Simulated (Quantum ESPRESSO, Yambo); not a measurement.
# ZrS2 (P-3m1): G0W0 with Yambo, start to end, part 3 of 3

Wanted: ground state, empty states, screening and self-energy for ZrS2 (P-3m1).

Quantum ESPRESSO 7.5 and Yambo 5.3.0; PBE and many-body steps on it, plane waves. Known limits of the many-body steps: not at the basis limit; no spin-orbit coupling.

So far. Step 3 (Bands along the symmetry lines): The gap is 1.023 eV, −0.046 eV from the run before at this level. Step 4 (Empty states on the mesh, 6×6×4 mesh, 117 bands): On this mesh the gap is 1.069 eV.

## 6. Screening and self-energy, 6×6×4 mesh, 117 bands, screening to 122.5 eV

Now the one-shot GW correction: screening in the RPA, then the self-energy of the levels asked for.

This step: G0W0 on PBE, plane waves, norm-conserving pseudopotentials.

Input file gw1.in:

```
HF_and_locXC
gw0
dyson
ppa
em1d
rim_cut
RandQpts= 1000000
RandGvec= 1 RL
EXXRLvcs= 58 Ry
VXCRLvcs= 232 Ry
Chimod= "HARTREE"
% BndsRnXp
 1 | 117 |
%
NGsBlkXp= 9 Ry
% LongDrXp
 1 | 1 | 1 |
%
% GbndRnge
 1 | 117 |
%
DysSolver= "n"
ExtendOut
PPAPntXp= 27.21138 eV
% QPkrange
 1 | 1 | 11 | 14 |
 12 | 12 | 11 | 14 |
%
```

The run is started by

```console
OMP_NUM_THREADS=1 mpirun -n 4 yambo -F gw1.in -J gw1 -C gw1 > gw1.log
```

Output:

```text
 Yambo, version 5.3.0

 [02] CORE Variables Setup
 =========================

  [... cell, symmetries and grids as in the set-up ...]

  [02.05] Energies & Occupations
  ==============================

  [X] === General ===
  [X] Electronic Temperature                        :  0.000000  0.000000 [eV K]
  [X] Bosonic    Temperature                        :  0.000000  0.000000 [eV K]
  [X] Finite Temperature mode                       : no
  [X] El. density                                   :  0.33666E+24 [cm-3]
  [X] Fermi Level                                   :  6.440968 [eV]

  [X] === Gaps and Widths ===
  [X] Conduction Band Min                           :  1.069428 [eV]
  [X] Valence Band Max                              :  0.000000 [eV]
  [X] Filled Bands                                  :  12
  [X] Empty Bands                                   :   13  117
  [X] Direct Gap                                    :  1.627830 [eV]
  [X] Direct Gap localized at k                     :  1
  [X] Indirect Gap                                  :  1.069428 [eV]
  [X] Indirect Gap between kpts                     :   1  12
  [X] Last valence band width                       :  1.702108 [eV]
  [X] 1st conduction band width                     :  1.263477 [eV]

 [03] Transferred momenta grid and indexing
 ==========================================

 IBZ Q-points                                      :  24
 BZ  Q-points                                      :  144

 K/Q-points units:
 rlu = crystal or reduced units; cc = cartesian coordinates; iku = interal k-units

 Q [ 1]         [rlu]:  0.000000  0.000000  0.000000
 Q [ 2]         [rlu]:  0.000000  0.000000  0.250000
 Q [ 3]         [rlu]:  0.000000  0.000000 -0.500000
 Q [ 4]         [rlu]: -0.94945E-18  0.16667       0.0000
 Q [ 5]         [rlu]: -0.94945E-18  0.16667      0.25000
 Q [ 6]         [rlu]: -0.94945E-18  0.16667     -0.50000
 Q [ 7]         [rlu]: -0.18989E-17  0.33333       0.0000
 Q [ 8]         [rlu]: -0.18989E-17  0.33333      0.25000
 Q [ 9]         [rlu]: -0.18989E-17  0.33333     -0.50000
 Q [10]         [rlu]:  0.28483E-17 -0.50000       0.0000
     [... 12 further rows ...]
 Q [23]         [rlu]: -0.18989E-17  0.33333     -0.25000
 Q [24]         [rlu]: -0.166667  0.500000 -0.250000

 [04] Coloumb potential Random Integration (RIM)
 ===============================================

  [04.01] RIM initialization
  ==========================

  * Diagonal components only detected *

  8 x (sBL volume)        :  0.028645 [a.u.]
  sBZ random points       :  1000000
  Points outside the sBZ  :   7980387
  RL volume               :  0.515608 [a.u.]
  Integrated volume       :  0.516875 [a.u.]

  [04.02] RIM integrals
  =====================

  Gamma point sphere radius             :  0.055501 [a.u.]
  Points outside the sphere             :   800066
  [Int_sBZ(q=0) 1/q^2]*(Vol_sBZ)^(-1/3) =:  7.696735
                                 should be <:  7.795600

  Summary of Coulomb integrals for non-metallic bands |Q|[au] RIM/Bare

  Q [1] 0.100000E-4 0.987318 * Q [2] 0.137596 0.989928
  Q [4] 0.173344 1.086767 * Q [5] 0.221317 1.046913
  Q [22] 0.221317 1.047704 * Q [3] 0.275193 1.007135
  Q [13] 0.300241 1.031243 * Q [6] 0.325237 1.014072
  Q [14] 0.330269 1.023796 * Q [7] 0.346689 1.023817
  Q [23] 0.372996 1.019603 * Q [8] 0.372996 1.019297
  Q [15] 0.407279 1.013266 * Q [9] 0.442633 1.012208
  Q [16] 0.458626 1.014626 * Q [24] 0.478822 1.013115
  Q [17] 0.478822 1.012910 * Q [10] 0.520033 1.012294
  Q [18] 0.534854 1.009849 * Q [11] 0.537929 1.011170
  Q [12] 0.588359 1.009100 * Q [19] 0.600483 1.009522
  Q [20] 0.616046 1.008866 * Q [21] 0.660538 1.007649

 [05] Dipoles
 ============

  [05.01] Setup: observables and procedures
  =========================================

  [WARNING] [x,Vnl] slows the Dipoles computation. To neglect it rename the ns.kb_pp file

 [06] Dynamic Dielectric Matrix (PPA)
 ====================================

 [WR./gw1//ndb.pp]---------------------------------------------------------------
  Brillouin Zone Q/K grids (IBZ/BZ)                :   24  144   24  144
  RL vectors                                       :   4559 [WF]
  Coulomb cutoff potential                         : none
  Electronic Temperature                           :  0.000000 [K]
  Bosonic    Temperature                           :  0.000000 [K]
  PPA    diel. fun.  energies                      : Perdew, Burke & Ernzerhof(X)+Perdew, Burke & Ernzerhof(C)
  wavefunctions                                    : Perdew, Burke & Ernzerhof(X)+Perdew, Burke & Ernzerhof(C)
  Global Gauge                                     : length
  X matrix size                                    :  245
  X band range                                     :    1  117
  X e/h energy range                               : -1.000000 -1.000000 [eV]
  X Time ordering                                  : R
  X Hxc Kernel                                     : HARTREE
  X Drude frequency                                :  0.000000  0.000000
  X poles                                          :  100.0000 [o/o]
  RL vectors in the sum                            :   4559
  [r,Vnl] included                                 : yes
  Field direction                                  :  0.577350E-5  0.577350E-5  0.577350E-5
  BZ energy Double Grid                            : no
  BZ energy DbGd points                            : 0
  BZ Q point size factor                           : -1.000000
  X Optical Averaged directions                    : none

 [07] Local Exchange-Correlation + Non-Local Fock
 ================================================

 [VXC] Plane waves :  28651
 [EXS] Plane waves :   3657

 QP @ state[ 1 ] K range:  1  1
 QP @ state[ 1 ] b range:  11  14
 QP @ state[ 2 ] K range:  12  12
 QP @ state[ 2 ] b range:  11  14

 [xc] Functional : Perdew, Burke & Ernzerhof(X)+Perdew, Burke & Ernzerhof(C)
 [xc] LIBXC used to calculate xc functional
  PP Number of Atomic Species                      :  2
  NLCC RL compoments                               :  28651
  PP Number of Atomic Species                      :  2
  NLCC RL compoments                               :  28651

 [xc] E_xc :  -10.44509 [Ha]
      E_xc :  -20.89019 [Ry]

  Local XC kind (lXC) : Perdew, Burke & Ernzerhof(X)+Perdew, Burke & Ernzerhof(C)
  Non-Local XC kind (nlXC) : Hartree-Fock

  Corrections @ K [1] :  [eV]
 <11|nlXC|11> = -15.89455 -0.64203E-17 <11|lXC|11> = -13.58303 -0.18882E-15
 <12|nlXC|12> = -15.71203  0.20005E-17 <12|lXC|12> = -13.26534  0.18882E-15
 <13|nlXC|13> = -8.614294 -0.26750E-18 <13|lXC|13> = -14.00738 -0.94408E-16
 <14|nlXC|14> = -8.614418  0.51132E-18 <14|lXC|14> = -14.00738  0.94408E-16

  Corrections @ K [12] :  [eV]
 <11|nlXC|11> = -16.12297  0.41625E-19 <11|lXC|11> = -13.27497  0.28323E-15
 <12|nlXC|12> = -15.89191 -0.10801E-16 <12|lXC|12> = -13.09701  0.37763E-15
 <13|nlXC|13> = -8.304711 -0.11764E-17 <13|lXC|13> = -12.90075  0.000000
 <14|nlXC|14> = -8.705116 -0.46309E-18 <14|lXC|14> = -15.29715  0.000000

 [08] Dyson equation: Newton solver
 ==================================

  [08.01] G0W0 (W PPA)
  ====================

  [  GW  ] Bands range     :    1  117
  [GW/PPA] G damping       :  0.100000 [eV]

  QP @ state[ 1 ] K range:  1  1
  QP @ state[ 1 ] b range:  11  14
  QP @ state[ 2 ] K range:  12  12
  QP @ state[ 2 ] b range:  11  14

   Sc/G bands                                       :    1  117
   Sc/G damping                                     :  0.100000 ev
   Sc bands terminator                              : no
   Sx RL components                                 :   3657

   QP @ state[ 1 ] K range                          :  1  1
   QP @ state[ 1 ] b range                          :  11  14
   QP @ state[ 2 ] K range                          :  12  12
   QP @ state[ 2 ] b range                          :  11  14
   GF energies kind                                 : Perdew, Burke & Ernzerhof(X)+Perdew, Burke & Ernzerhof(C)
   GF WF`s kind                                     : Perdew, Burke & Ernzerhof(X)+Perdew, Burke & Ernzerhof(C)
   Xs energies kind                                 : Perdew, Burke & Ernzerhof(X)+Perdew, Burke & Ernzerhof(C)
   Xs WF`s kind                                     : Perdew, Burke & Ernzerhof(X)+Perdew, Burke & Ernzerhof(C)

 [11] Game Over & Game summary
```

Hardware: 4 MPI ranks of Arm Neoverse V1, shared host.

This step gave:

| Item | Value |
| --- | --- |
| G0W0 gap on the points computed | 2.126 eV |
| starting gap on the mesh | 1.069 eV |
| k of the valence top | 0, 0, 0 |
| k of the conduction bottom | 0, -0.5, -0.5 |
| least direct G0W0 gap on the computed points | 2.881 eV |
| Z at the valence top | 0.7730 |
| Z at the conduction bottom | 0.7893 |

The gap on the mesh goes from 1.07 eV to 2.13 eV, a correction of +1.06 eV.

Limits: finite bands, cutoff and mesh; no spin-orbit coupling. v1 is the top filled band, c1 the lowest empty one. Levels before and after the correction, in eV, zero at the valence-band top of each column:

|  | conduction bottom | valence top |
| --- | --- | --- |
| Kohn-Sham | 1.07 | 0.00 |
| G0W0 | 2.13 | 0.00 |

```
                      level  energy (eV)
Kohn-Sham              Γ v2       -0.042
Kohn-Sham              Γ v1        0.000
Kohn-Sham           Γ c1-c2        1.628
Kohn-Sham  (0 -0.5 -0.5) v2       -0.928
Kohn-Sham  (0 -0.5 -0.5) v1       -0.748
Kohn-Sham  (0 -0.5 -0.5) c1        1.069
Kohn-Sham  (0 -0.5 -0.5) c2        3.272
     G0W0              Γ v2       -0.025
     G0W0              Γ v1        0.000
     G0W0           Γ c1-c2        2.881
     G0W0  (0 -0.5 -0.5) v2       -0.993
     G0W0  (0 -0.5 -0.5) v1       -0.799
     G0W0  (0 -0.5 -0.5) c1        2.126
     G0W0  (0 -0.5 -0.5) c2        4.721
```

## 7. Where the time went

Times are wall times on the hardware named with each run, good to a factor of about two.

```csv
step,time,memory (GiB)
ground state,8.9 s,0.26
bands along the symmetry lines,8.2 s,0.22
empty states on the mesh,21 s,0.34
```

## 8. What came out

- PBE gap: 1.02 eV, indirect
- G0W0 gap on the mesh: 2.13 eV
- G0W0 gap over the zone (rigid shift): 2.08 eV
- GW settings: 6×6×4 mesh, 117 bands, screening to 122.5 eV, Godby-Needs plasmon pole
- known limits: not at the basis limit; no spin-orbit coupling

In words: G0W0 moves the gap on the mesh from 1.07 eV to 2.13 eV (+1.06 eV), with Z of 0.77 and 0.79 at the edges. The mesh misses the band edges by 0.05 eV in all; a rigid shift gives 2.08 eV for the zone. Only 2 of the mesh's irreducible points were corrected, so a valley elsewhere could overtake. The dearest step here is «screening and self-energy». Against experiment, by G0W0@PBE: the gap of 2.08 eV lies +0.40 eV from the measured 1.68 eV (indirect, quoted 2022). The calculation has static nuclei and no excitons; a measured gap holds zero-point and thermal motion, which mostly lowers it. Bands and cutoff are finite, so the gap is not at the basis limit. The miss can reach some tenths of an eV and take either sign; the mesh is an error of its own. In the G0W0 run levels were corrected at 2 k points alone, so a gap called «on the mesh» is the least over those, and an edge elsewhere would be missed. The many-body steps are scalar-relativistic: spin-orbit coupling is not in them.

[Paths, hosts, dates, memory and timing lines, banners, echoed tables and standing remarks are left out of the program output.]

[Logs are printed without paths, hosts, clocks, repeated set-up lines and the standing remarks that a program may print on its own settings, such as how far it seeks lower states.]

[Runs of the session that timed out or met a known fault of the program may be left out.]

[Hosts, paths, dates, database ids (printed as entryN), source tags and the programs' standing remarks are cut or masked in the printed files.]
